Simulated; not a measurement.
Computed results, one entry a study.

## InPd (Pm-3m): the cell at rest

Symmetry: Pm-3m, No. 221, cubic system. The conventional cell has a = 3.247 Å, b = 3.247 Å, c = 3.247 Å, α = 90.00°, β = 90.00°, γ = 90.00°. Nearest to In lie 8 Pd at 2.81 Å. Pd has 8 In at 2.81 Å nearest. Farther neighbours are not listed.

```xyz
2
Lattice="3.2468 0.0000 0.0000 0.0000 3.2468 0.0000 0.0000 0.0000 3.2468" Properties=species:S:1:pos:R:3 pbc="T T T"
In    0.0000    0.0000    0.0000
Pd    1.6234    1.6234    1.6234
```

```yaml
method: DFT PBEsol, scalar-relativistic, plane waves, PAW; PAW set soft_1
program: unnamed code
settings_of_one_run: cutoff 420 eV, 16×16×16 k-mesh, Methfessel-Paxton occupations, smearing width 0.2 eV, PAW set soft 1
cost: 3 runs, 14 s in all on 4 threads of Arm Neoverse V1, shared host (the runs of this entry)
notes: The runs are without spin polarisation, although the cell has an odd electron count. The PAW files were made for PBE and serve the other functionals too.
space_group_after_relaxation_within_0p01_a: Pm-3m
lattice_constant_a: 3.247 Å
lattice_constant_b: 3.247 Å
lattice_constant_c: 3.247 Å
volume_per_atom: 17.1 Å³
```

The forces vanish by symmetry and the pressure is 0.000 GPa, within the tolerances set. The cell now holds 17.11 Å³/atom. The relaxation keeps the symmetry of its start, so it says nothing on stability against lower symmetry.

[Logs are printed without paths, hosts, clocks, repeated set-up lines and the standing remarks that a program may print on its own settings, such as how far it seeks lower states.]

[Hosts, paths, dates, database ids (printed as entryN), source tags and the programs' standing remarks are cut or masked in the printed files.]
